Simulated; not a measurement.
## The complex V_C-H in SiC (F-43m) at charge +1

One charge state (+1) of a complex in SiC (F-43m), run in a cell of 54 host atoms with 1 C taken out and 1 H put in.

Program: an electronic-structure code. Level of theory: plane-wave PAW DFT, r2SCAN; relaxation and single points of a defect supercell at fixed charge in a uniform background. Results are calculated unless marked as measured.

## Step 1: Starting point

The cell holds 54 atoms: 27 Si, 26 C and 1 H. Cell: a = 9.242 Å, b = 9.242 Å, c = 9.242 Å, α = 60.0°, β = 60.0°, γ = 60.0°. It derives from SiC (space group F-43m). Nearest the centre at fractional (0.417, 0.417, 0.417): H54 at 0.19 Å, Si28 at 1.89 Å, Si32 at 1.89 Å, Si44 at 1.89 Å, Si27 at 1.89 Å, C45 at 3.08 Å, C33 at 3.08 Å, C16 at 3.08 Å. The cell carries charge +1.

Structure file:

```xyz
54
Lattice="0.0000 6.5349 6.5349 6.5349 0.0000 6.5349 6.5349 6.5349 0.0000" Properties=species:S:1:pos:R:3 pbc="T T T"
Si    0.0000    0.0000    0.0000
C     1.0891    1.0891    1.0891
Si    2.1783    2.1783    0.0000
C     3.2674    3.2674    1.0891
Si    4.3566    4.3566    0.0000
C     5.4457    5.4457    1.0891
Si    2.1783    0.0000    2.1783
C     3.2674    1.0891    3.2674
Si    4.3566    2.1783    2.1783
C     5.4457    3.2674    3.2674
Si    6.5349    4.3566    2.1783
C     7.6240    5.4457    3.2674
Si    4.3566    0.0000    4.3566
C     5.4457    1.0891    5.4457
Si    6.5349    2.1783    4.3566
C     7.6240    3.2674    5.4457
Si    8.7132    4.3566    4.3566
C     9.8023    5.4457    5.4457
Si    0.0000    2.1783    2.1783
C     1.0891    3.2674    3.2674
Si    2.1783    4.3566    2.1783
C     3.2674    5.4457    3.2674
Si    4.3566    6.5349    2.1783
C     5.4457    7.6240    3.2674
Si    2.1783    2.1783    4.3566
C     3.2674    3.2674    5.4457
Si    4.3566    4.3566    4.3566
Si    6.5349    6.5349    4.3566
C     7.6240    7.6240    5.4457
Si    4.3566    2.1783    6.5349
C     5.4457    3.2674    7.6240
Si    6.5349    4.3566    6.5349
C     7.6240    5.4457    7.6240
Si    8.7132    6.5349    6.5349
C     9.8023    7.6240    7.6240
Si    0.0000    4.3566    4.3566
C     1.0891    5.4457    5.4457
Si    2.1783    6.5349    4.3566
C     3.2674    7.6240    5.4457
Si    4.3566    8.7132    4.3566
C     5.4457    9.8023    5.4457
Si    2.1783    4.3566    6.5349
C     3.2674    5.4457    7.6240
Si    4.3566    6.5349    6.5349
C     5.4457    7.6240    7.6240
Si    6.5349    8.7132    6.5349
C     7.6240    9.8023    7.6240
Si    4.3566    4.3566    8.7132
C     5.4457    5.4457    9.8023
Si    6.5349    6.5349    8.7132
C     7.6240    7.6240    9.8023
Si    8.7132    8.7132    8.7132
C     9.8023    9.8023    9.8023
H     5.5542    5.5542    5.3373
```

Known beforehand: the electronic dielectric constant, 7.06, and the static one, 10.43, computed on the host (DFPT, PBEsol, on the r2SCAN cell), and a cell off the functional's own equilibrium shifts the ionic part.

The cell's shortest repeat is 9.2 Å.

## Step 2: Geometry, r2SCAN

Random displacements of about 0.05 Å break the site symmetry at the start, so that the relaxation can reach a distorted minimum if there is one. Forces are taken on a 2×2×2 shifted mesh. The cell holds 1 electron fewer than the neutral one, with a uniform background that keeps it neutral on the whole.

qp1.relax/input.yaml

```yaml
crystal:
  lattice:
    - [0.0, 2.17829624, 2.17829624]
    - [2.17829624, 0.0, 2.17829624]
    - [2.17829624, 2.17829624, 0.0]
  atoms:
    - { symbol: Si, position: [0.0, 0.0, 0.0] }
    - { symbol: C, position: [0.25, 0.25, 0.25] }
  supercell: [3, 3, 3]
  defects:
    - { vacancy: 27 }
    - { interstitial: { symbol: H, position: [0.408371, 0.408371, 0.441553] } }
total_charge: 1
basis:
  ecutwfc: 500
  xc_grid: 2
hamiltonian:
  xc: r2scan
  pseudopotentials: { kind: paw, paw: { folder: soft_1 } }
kpoints:
  mp_grid: { grid: [2, 2, 2], shift: [0.5, 0.5, 0.5] }
scf:
  occupations: { method: fixed }
  max_iter: 100
output:
  forces: true
  charged_corrections:
    epsilon: 7.06
    static_epsilon: 10.43
    defect_position: [0.416667, 0.416667, 0.416667]
relax:
  f_tol: 0.02
  max_steps: 80
  random_displacement: { amplitude: 0.05, seed: 638 }
checkpoint:
  write: "../qp1.relax.run"
  compress: false
  write_wavefunctions: true
  write_every: 100000
```

Command:

```sh
$ dft run input.yaml --threads 4 --pin off --max-ram 7536MiB --backend cpu --events-out ev --progress --plain --runs-dir out
```

Numbers of over 12 decimals in the logs are rounded to 6 here.

Output:

```text
[... repeated set-up lines and file paths are left out, and long positions are rounded to six places ...]
Engine: dft, aarch64-unknown-linux-gnu
Pseudopotentials: kind: paw
Pseudopotential: Si, paw, valence charge 4, recommended cutoff 500 eV (meta_gga), soft_1/Si.paw
Pseudopotential: C, paw, valence charge 4, recommended cutoff 500 eV (meta_gga), soft_1/C.paw
Pseudopotential: H, paw, valence charge 1, recommended cutoff 500 eV (meta_gga), soft_1/H.paw
Functional definition: r2SCAN
  parameter k0 = 0.174
  parameter k1 = 0.065
  parameter a1 = 4.9479
  exchange = r2scan_x(k0 = k0, k1 = k1, a1 = a1)
  correlation = r2scan_c
Crystal: 54 atoms, lattice volume = 558.142 Å³
Basis set: ecut = 500 eV, 14163 PW (Γ), exchange–correlation on 144×144×144 points (8 copies of the dense FFT grid, shifted against one another)
Bands: 160, of which v1, the nominal top of the filled ones, is band 106 counted from 1 (105 counted from 0)
Symmetry: 1 space group operations
k-points: 4 of 8 (time reversal used)
Non-local potential: Si, projectors of the file, l = 0: 2, l = 1: 2, l = 2: 1
Non-local potential: C, projectors of the file, l = 0: 2, l = 1: 2, l = 2: 1
Non-local potential: H, projectors of the file, l = 0: 2, l = 1: 1
PAW form: soft (Blöchl's): semilocal exchange-correlation on the pseudo side does not see the compensation charge
PAW frozen core: Si, regenerated for the run's functional (the file was generated under x = pbe(κ = 0.804, μ = 0.219515), c = pbe(β = 0.066725))
PAW frozen core: C, regenerated for the run's functional (the file was generated under x = pbe(κ = 0.804, μ = 0.219515), c = pbe(β = 0.066725))
PAW one-centre angular grid: Si, 302 points (default); XC on 160 Gauss nodes
PAW one-centre angular grid: C, 302 points (default); XC on 219 of its mesh's 2255 points in the sphere
PAW one-centre angular grid: H, 302 points (default); XC on 160 Gauss nodes
Initial density: superposition of atomic densities (chi_scale 0.1, normalization cell, long waves kept (reshape's long-wave potential 0.08 eV rms))
Initial wavefunctions: pseudopotential atomic-orbital guess
Functional: x = r2scan, c = r2scan; τ floored in thin density (d = 2e-4 eV/Å³)
SCF iter   1: F=—  HF=-23863.892545 eV  |F-HF|=—  |Δ(HF+E_count)|=         —  Δρ=1.33e-1  dr2=1.25e2  dr2_τ=1.36e1  ethr=3.10e-3  ⟨swp⟩=4.2  Hψ=2238  notcnv=0  defer=208
preconditioner: auto → Resta (q_TF=auto, 2.322 Å⁻¹)  ε∞=3.9  [insulator: Δε(μ)=0.029 eV  Ē_g=13.464 eV  n_scr=112 (ndim 8)  ℏωp=22.9 eV  f_vac=0.000  ε∞_Penn≈3.9]
SCF iter   2: F=—  HF=-23832.507791 eV  |F-HF|=—  |Δ(HF+E_count)|=    3.14e1  Δρ=4.83e-2  dr2=1.22e1  dr2_τ=1.46e0  ethr=3.10e-3  ⟨swp⟩=3.5  Hψ=1369  notcnv=0  defer=206
SCF iter   3: F=—  HF=-23833.194135 eV  |F-HF|=—  |Δ(HF+E_count)|=   6.86e-1  Δρ=1.89e-2  dr2=1.32e0  dr2_τ=4.23e-2  ethr=3.10e-3  ⟨swp⟩=3.0  Hψ=982  notcnv=0  defer=208
SCF iter   4: F=—  HF=-23833.453055 eV  |F-HF|=—  |Δ(HF+E_count)|=   2.59e-1  Δρ=1.69e-3  dr2=1.17e-2  dr2_τ=1.49e-3  ethr=6.21e-4  ⟨swp⟩=2.0  Hψ=781  notcnv=0  defer=208
SCF iter   5: F=—  HF=-23833.456448 eV  |F-HF|=—  |Δ(HF+E_count)|=   3.39e-3  Δρ=4.79e-4  dr2=1.49e-3  dr2_τ=1.56e-4  ethr=5.50e-6  ⟨swp⟩=2.8  Hψ=890  notcnv=0  defer=208
SCF iter   6: F=—  HF=-23833.456377 eV  |F-HF|=—  |Δ(HF+E_count)|=   7.11e-5  Δρ=1.30e-4  dr2=1.01e-4  dr2_τ=8.61e-6  ethr=7.05e-7  ⟨swp⟩=2.0  Hψ=933  notcnv=0  defer=208
SCF iter   7: F=-23833.456398 eV  HF=-23833.456401 eV  |F-HF|=2.76e-6  |Δ(HF+E_count)|=   2.44e-5  Δρ=3.55e-5  dr2=8.77e-6  dr2_τ=6.27e-7  ethr=4.72e-9  ⟨swp⟩=3.5  Hψ=2364  notcnv=0
SCF 1 converged in 7 iterations: F = -23833.456398 eV  dr2 = 8.77e-6
  greatest PAW one-centre occupation: 0.668 electrons in one spin orbital (limit 2), on the C atom at site 11 (counted from 0), in its partial waves of l = 0
relax step   1: F+E_penalty+E_count = -23833.45639831 eV  Δ(F+E_penalty+E_count) = +0.000e0 eV  max|allowed force component| = 2.363e0 eV/Å  Δτ_max = 0.0000 Å  (7 SCF iters, dr2 threshold 1.00e-5 eV, accepted)
[... the SCF cycles and remarks between the steps are left out from here to the last step ...]
relax step   2: F+E_penalty+E_count = -23835.20380424 eV  Δ(F+E_penalty+E_count) = -1.747e0 eV  max|allowed force component| = 1.302e0 eV/Å  Δτ_max = 0.1950 Å  (6 SCF iters, dr2 threshold 1.00e-4 eV, accepted)
relax step   3: F+E_penalty+E_count = -23835.88440524 eV  Δ(F+E_penalty+E_count) = -6.806e-1 eV  max|allowed force component| = 7.881e-1 eV/Å  Δτ_max = 0.1964 Å  (5 SCF iters, dr2 threshold 1.00e-4 eV, accepted)
relax step   4: F+E_penalty+E_count = -23836.04643329 eV  Δ(F+E_penalty+E_count) = -1.620e-1 eV  max|allowed force component| = 5.118e-1 eV/Å  Δτ_max = 0.1691 Å  (5 SCF iters, dr2 threshold 1.00e-4 eV, accepted)
relax step   5: F+E_penalty+E_count = -23836.06626075 eV  Δ(F+E_penalty+E_count) = -1.983e-2 eV  max|allowed force component| = 1.544e-1 eV/Å  Δτ_max = 0.0334 Å  (4 SCF iters, dr2 threshold 9.60e-5 eV, accepted)
relax step   6: F+E_penalty+E_count = -23836.07233535 eV  Δ(F+E_penalty+E_count) = -6.075e-3 eV  max|allowed force component| = 5.688e-2 eV/Å  Δτ_max = 0.0879 Å  (5 SCF iters, dr2 threshold 2.17e-6 eV, accepted)
relax step   7: F+E_penalty+E_count = -23836.07410548 eV  Δ(F+E_penalty+E_count) = -1.770e-3 eV  max|allowed force component| = 6.227e-2 eV/Å  Δτ_max = 0.0327 Å  (6 SCF iters, accepted)
relax step   8: F+E_penalty+E_count = -23836.07497374 eV  Δ(F+E_penalty+E_count) = -8.683e-4 eV  max|allowed force component| = 4.401e-2 eV/Å  Δτ_max = 0.0352 Å  (5 SCF iters, dr2 threshold 5.26e-7 eV, accepted)
relax step   9: F+E_penalty+E_count = -23836.07529267 eV  Δ(F+E_penalty+E_count) = -3.189e-4 eV  max|allowed force component| = 1.697e-2 eV/Å  Δτ_max = 0.0106 Å  (4 SCF iters, dr2 threshold 9.68e-7 eV, accepted)
relax step  10: F+E_penalty+E_count = -23836.07529275 eV  Δ(F+E_penalty+E_count) = -8.268e-8 eV  max|allowed force component| = 1.706e-2 eV/Å  Δτ_max = 0.0000 Å  (3 SCF iters, accepted)
relax step  11: F+E_penalty+E_count = -23836.07538553 eV  Δ(F+E_penalty+E_count) = -9.278e-5 eV  max|allowed force component| = 7.172e-3 eV/Å  Δτ_max = 0.0047 Å  (4 SCF iters, accepted)
relax step  12: F+E_penalty+E_count = -23836.07541047 eV  Δ(F+E_penalty+E_count) = -2.494e-5 eV  max|allowed force component| = 6.029e-3 eV/Å  Δτ_max = 0.0040 Å  (4 SCF iters, accepted)
relax step  13: F+E_penalty+E_count = -23836.07553984 eV  Δ(F+E_penalty+E_count) = -1.294e-4 eV  max|allowed force component| = 2.333e-2 eV/Å  Δτ_max = 0.0172 Å  (5 SCF iters, accepted)
relax step  14: F+E_penalty+E_count = -23836.07820178 eV  Δ(F+E_penalty+E_count) = -2.662e-3 eV  max|allowed force component| = 3.232e-2 eV/Å  Δτ_max = 0.0764 Å  (6 SCF iters, accepted)
relax step  15: F+E_penalty+E_count = -23836.08392478 eV  Δ(F+E_penalty+E_count) = -5.723e-3 eV  max|allowed force component| = 1.440e-1 eV/Å  Δτ_max = 0.1075 Å  (6 SCF iters, dr2 threshold 1.04e-6 eV, accepted)
relax step  16: F+E_penalty+E_count = -23836.10944762 eV  Δ(F+E_penalty+E_count) = -2.552e-2 eV  max|allowed force component| = 2.994e-1 eV/Å  Δτ_max = 0.1961 Å  (5 SCF iters, dr2 threshold 2.07e-5 eV, accepted)
relax step  17: F+E_penalty+E_count = -23836.14585109 eV  Δ(F+E_penalty+E_count) = -3.640e-2 eV  max|allowed force component| = 4.214e-1 eV/Å  Δτ_max = 0.1949 Å  (5 SCF iters, dr2 threshold 8.96e-5 eV, accepted)
relax step  18: F+E_penalty+E_count = -23836.20812447 eV  Δ(F+E_penalty+E_count) = -6.227e-2 eV  max|allowed force component| = 3.171e-1 eV/Å  Δτ_max = 0.1945 Å  (5 SCF iters, dr2 threshold 1.00e-4 eV, accepted)
relax step  19: F+E_penalty+E_count = -23836.23558036 eV  Δ(F+E_penalty+E_count) = -2.746e-2 eV  max|allowed force component| = 3.708e-1 eV/Å  Δτ_max = 0.1580 Å  (5 SCF iters, dr2 threshold 5.70e-5 eV, accepted)
relax step  20: F+E_penalty+E_count = -23836.26586837 eV  Δ(F+E_penalty+E_count) = -3.029e-2 eV  max|allowed force component| = 1.520e-1 eV/Å  Δτ_max = 0.0804 Å  (4 SCF iters, dr2 threshold 7.79e-5 eV, accepted)
relax step  21: F+E_penalty+E_count = -23836.26954044 eV  Δ(F+E_penalty+E_count) = -3.672e-3 eV  max|allowed force component| = 1.039e-1 eV/Å  Δτ_max = 0.0460 Å  (5 SCF iters, dr2 threshold 3.89e-6 eV, accepted)
relax step  22: F+E_penalty+E_count = -23836.27214757 eV  Δ(F+E_penalty+E_count) = -2.607e-3 eV  max|allowed force component| = 4.260e-2 eV/Å  Δτ_max = 0.0087 Å  (4 SCF iters, dr2 threshold 1.81e-6 eV, accepted)
SCF iter   1: F=—  HF=-23836.272745 eV  |F-HF|=—  |Δ(HF+E_count)|=         —  Δρ=3.03e-4  dr2=4.94e-4  dr2_τ=2.36e-4  ethr=2.06e-6  ⟨swp⟩=5.0  Hψ=1283  notcnv=0  defer=208
SCF iter   2: F=—  HF=-23836.272719 eV  |F-HF|=—  |Δ(HF+E_count)|=   2.67e-5  Δρ=1.61e-4  dr2=1.19e-4  dr2_τ=1.40e-6  ethr=2.33e-7  ⟨swp⟩=2.8  Hψ=956  notcnv=0  defer=208
SCF iter   3: F=—  HF=-23836.272701 eV  |F-HF|=—  |Δ(HF+E_count)|=   1.74e-5  Δρ=2.65e-5  dr2=2.91e-6  dr2_τ=4.48e-7  ethr=5.60e-8  ⟨swp⟩=2.0  Hψ=773  notcnv=0  defer=197
SCF iter   4: F=—  HF=-23836.272478 eV  |F-HF|=—  |Δ(HF+E_count)|=   2.23e-4  Δρ=6.96e-6  dr2=2.08e-7  dr2_τ=1.73e-8  ethr=1.37e-9  ⟨swp⟩=2.0  Hψ=859  notcnv=0  defer=194
SCF iter   5: F=-23836.272479 eV  HF=-23836.272479 eV  |F-HF|=1.51e-9  |Δ(HF+E_count)|=   1.06e-7  Δρ=1.69e-6  dr2=1.64e-8  dr2_τ=1.78e-9  ethr=4.72e-11  ⟨swp⟩=5.0  Hψ=2051  notcnv=0
SCF 23 converged in 5 iterations: F = -23836.272479 eV  dr2 = 1.64e-8
relax step  23: F+E_penalty+E_count = -23836.27247859 eV  Δ(F+E_penalty+E_count) = -3.310e-4 eV  max|allowed force component| = 1.291e-2 eV/Å  Δτ_max = 0.0054 Å  (5 SCF iters, accepted)
NSCF: frozen V_eff on 4 k-points
the band table was solved once a step of the walk had ended and its energy, with any forces and stress, was formed, with the checks that follow a solve (3791 applications of the Hamiltonian). They found nothing against the state; [...]
iter 1 solved again at ethr=7.75e-12 eV; its pass at ethr=3.10e-3 eV (dr2=1.64e-8 eV) is discarded
SCF iter   1: F=—  HF=-23836.272479 eV  |F-HF|=—  |Δ(HF+E_count)|=         —  Δρ=1.69e-6  dr2=1.63e-8  dr2_τ=1.78e-9  ethr=7.75e-12  ⟨swp⟩=1.0  Hψ=1776  notcnv=0
SCF iter   2: F=-23836.272479 eV  HF=-23836.272479 eV  |F-HF|=2.37e-9  |Δ(HF+E_count)|=   1.76e-9  Δρ=8.34e-7  dr2=3.14e-9  dr2_τ=1.74e-10  ethr=7.71e-12  ⟨swp⟩=4.0  Hψ=1482  notcnv=0
SCF 24 converged in 2 iterations: F = -23836.272479 eV  dr2 = 3.14e-9
NSCF: frozen V_eff on 4 k-points
the band table was solved once a step of the walk had ended and its energy, with any forces and stress, was formed, with the checks that follow a solve (2425 applications of the Hamiltonian). They found nothing against the state; [...]
SCF converged after 2 iterations
Free energy (F): -23836.272479 eV
Harris-Foulkes:  -23836.272479 eV  (|F-HF|=2.37e-9)
Internal energy: -23836.272479 eV  (E = F + TS)
E sigma→0 (E₀):  -23836.272479 eV
Fermi energy:    9.894480 eV
--- Per-component energies (eV) ---
  E_band       = 651.172748
  E_kinetic    = 3516.566555
  E_local      = -2610.638319  (includes V_loc(G=0)·N_el)
  E_nonlocal   = 1163.258051
  E_hartree    = 897.090405
  E_xc         = -2688.297162
  E_vxc        = -3111.419364  (∫ρ·V_xc dr)
  E_paw        = -16635.813745  (= ΣΔE_a)
  E_vpaw       = -245.170817  (= ΣTr[D̂ρ^β])
  E_aug_tail   = 0.000312  (compensation charges beyond the density's cutoff)
  E_vtau       = 144.395683  (kinetic-family band-sum trace: ∫τ·v_τ [+ j·A + Jᵃ·Aᵃ] dr)
  E_ewald      = -7475.730760
  E_core_change = -2.707815  (= ΣΔE_core)
  E_smearing   = -0.000000  (= −TS)
  E_closure    = -0.000000  (closes the sum)
  E_deformation_potential = 17.914490  (in the stress; not in F)
  Σ components = -23836.272479   (vs F -23836.272479, Δ=0.00e0)
--- Forces (eV/Å), atoms counted from 1 ---
  atom   1  Si    -0.00084814     0.00036461    -0.00026753
  atom   2  C     -0.00390424     0.00367083    -0.00041957
  [... 9 atoms left out ...]
  atom  12  C      0.00218507     0.00089127     0.00112604
  [... 3 atoms left out ...]
  atom  16  C      0.00582322    -0.00224141     0.00430759
  [... 10 atoms left out ...]
  atom  27  Si     0.00055774     0.00107027     0.00208871
  atom  28  Si    -0.01050460    -0.00292835     0.00606546
  atom  29  C      0.00223331    -0.00416133    -0.00354782
  [... 2 atoms left out ...]
  atom  32  Si    -0.01157991     0.00920795    -0.00423920
  atom  33  C      0.00557562    -0.00550582    -0.00038866
  [... 10 atoms left out ...]
  atom  44  Si     0.00806879    -0.00361307    -0.00243955
  atom  45  C     -0.00118623    -0.00101908     0.00239862
  [... 8 atoms left out ...]
  atom  54  H      0.00275949     0.00044205     0.00362465
  max |Σ_I F_I| component: 6.81e-3 eV/Å
--- Charged-cell corrections in eV (Makov–Payne, q = +1.000 e, ε = 10.430) ---
  F (periodic)     = -23836.272479  (uncorrected; the corrections below are reported, never added to it)
  E_corr1          = +0.242156  (monopole, q²α_M/2εL)
  F Makov-Payne    = -23836.030322  (F + E_corr1; no measured alignment; for a localised charge, not one spread in a band: unchecked)
  no potential alignment in this run, which stands beside a crystal: run the host's input off dft write-host-input, and read the two finished runs by dft place-levels (neither reads a slab, a wire or a sheet, whose cell leaves a vacuum)
--- Band table (eV) ---
  k-point 0: bands = ["-6.7623", "-5.6858", "-5.0797", "-5.0146", [... 152 left out ...] "17.8015", "17.8349", "17.8682", "18.1794"]
  k-point 1: bands = ["-6.3997", "-6.0377", "-5.6653", "-5.3588", [... 152 left out ...] "17.8175", "17.8379", "17.9109", "17.9880"]
  [... further k-points left out ...]
--- Relaxed structure (23 steps of the walk, 23 accepted, 0 SCFs on fresh bases) ---
  F+E_penalty+E_count = -23836.27247859 eV   max|allowed force component| = 1.291e-2 eV/Å
  atoms:
    - { symbol: Si, position: [0.003093, -0.002302, -0.002184] }
    - { symbol: C, position: [0.085291, 0.081925, 0.082036] }
    [... 9 atoms left out ...]
    - { symbol: C, position: [0.079796, 0.417558, 0.751921] }
    [... 3 atoms left out ...]
    - { symbol: C, position: [0.079819, 0.751737, 0.417711] }
    [... 10 atoms left out ...]
    - { symbol: Si, position: [0.353227, 0.323326, 0.323435] }
    - { symbol: Si, position: [0.322268, 0.336641, 0.687059] }
    - { symbol: C, position: [0.419001, 0.417521, 0.751842] }
    [... 2 atoms left out ...]
    - { symbol: Si, position: [0.322276, 0.686912, 0.336754] }
    - { symbol: C, position: [0.419002, 0.751662, 0.417663] }
    [... 10 atoms left out ...]
    - { symbol: Si, position: [0.667740, 0.323520, 0.323636] }
    - { symbol: C, position: [0.745007, 0.413971, 0.414119] }
    [... 8 atoms left out ...]
    - { symbol: H, position: [0.339999, 0.493400, 0.493665] }
```

Elapsed: 6.4 min, on 4 threads of Arm Neoverse V1, shared host; peak memory 2.7 GiB.

Relaxation path (22 of 23):

```csv
step,energy less that of the first step (eV),largest force component (eV/Å)
1,0.0000,2.3629
2,-1.7474,1.3018
3,-2.4280,0.7881
4,-2.5900,0.5118
5,-2.6099,0.1544
6,-2.6159,0.0569
7,-2.6177,0.0623
8,-2.6186,0.0440
9,-2.6189,0.0170
10,-2.6189,0.0171
11,-2.6190,0.0072
13,-2.6191,0.0233
14,-2.6218,0.0323
15,-2.6275,0.1440
16,-2.6531,0.2994
17,-2.6895,0.4214
18,-2.7517,0.3171
19,-2.7792,0.3708
20,-2.8095,0.1520
21,-2.8131,0.1039
22,-2.8158,0.0426
23,-2.8161,0.0129
```

The atoms that moved most (Å, from the sites as typed, ahead of the random displacement, the mean shift of all atoms taken out):

```csv
atom,dx,dy,dz,length
H54,0.896,-0.110,0.102,0.909
Si28,0.155,0.058,-0.057,0.175
Si32,0.155,-0.053,0.053,0.172
Si27,-0.130,0.062,0.058,0.155
Si44,-0.127,-0.060,-0.064,0.154
C10,-0.035,0.059,0.055,0.088
C45,-0.034,-0.053,-0.057,0.085
Si38,-0.067,0.017,-0.017,0.072
```

The largest force component ends at 0.0129 eV/Å, within the tolerance of 0.02 eV/Å. The energy fell by 2.82 eV, counted from the randomly displaced start.

Neighbours of the ideal centre at the end:

```csv
atom,distance (Å)
H54,1.005
Si27,1.893
Si44,1.901
Si32,2.041
Si28,2.042
C10,2.994
C45,3.010
C31,3.030
C24,3.031
```

Neighbours of the added atoms: H54: Si28 1.64, Si32 1.64, C12 2.50 Å.

(Continued in part 2 of 2.)

[Logs are printed without paths, hosts, clocks, repeated set-up lines and the standing remarks that a program may print on its own settings, such as how far it seeks lower states.]

[Hosts, paths, dates, database ids (printed as entryN), source tags and the programs' standing remarks are cut or masked in the printed files.]

[A defect's name tells the site on which it was built; relaxed atoms can leave that site.]

[For some hosts the program warned that the k-mesh of the response run may be too coarse for force constants and the static dielectric constant; such warnings are not shown here.]
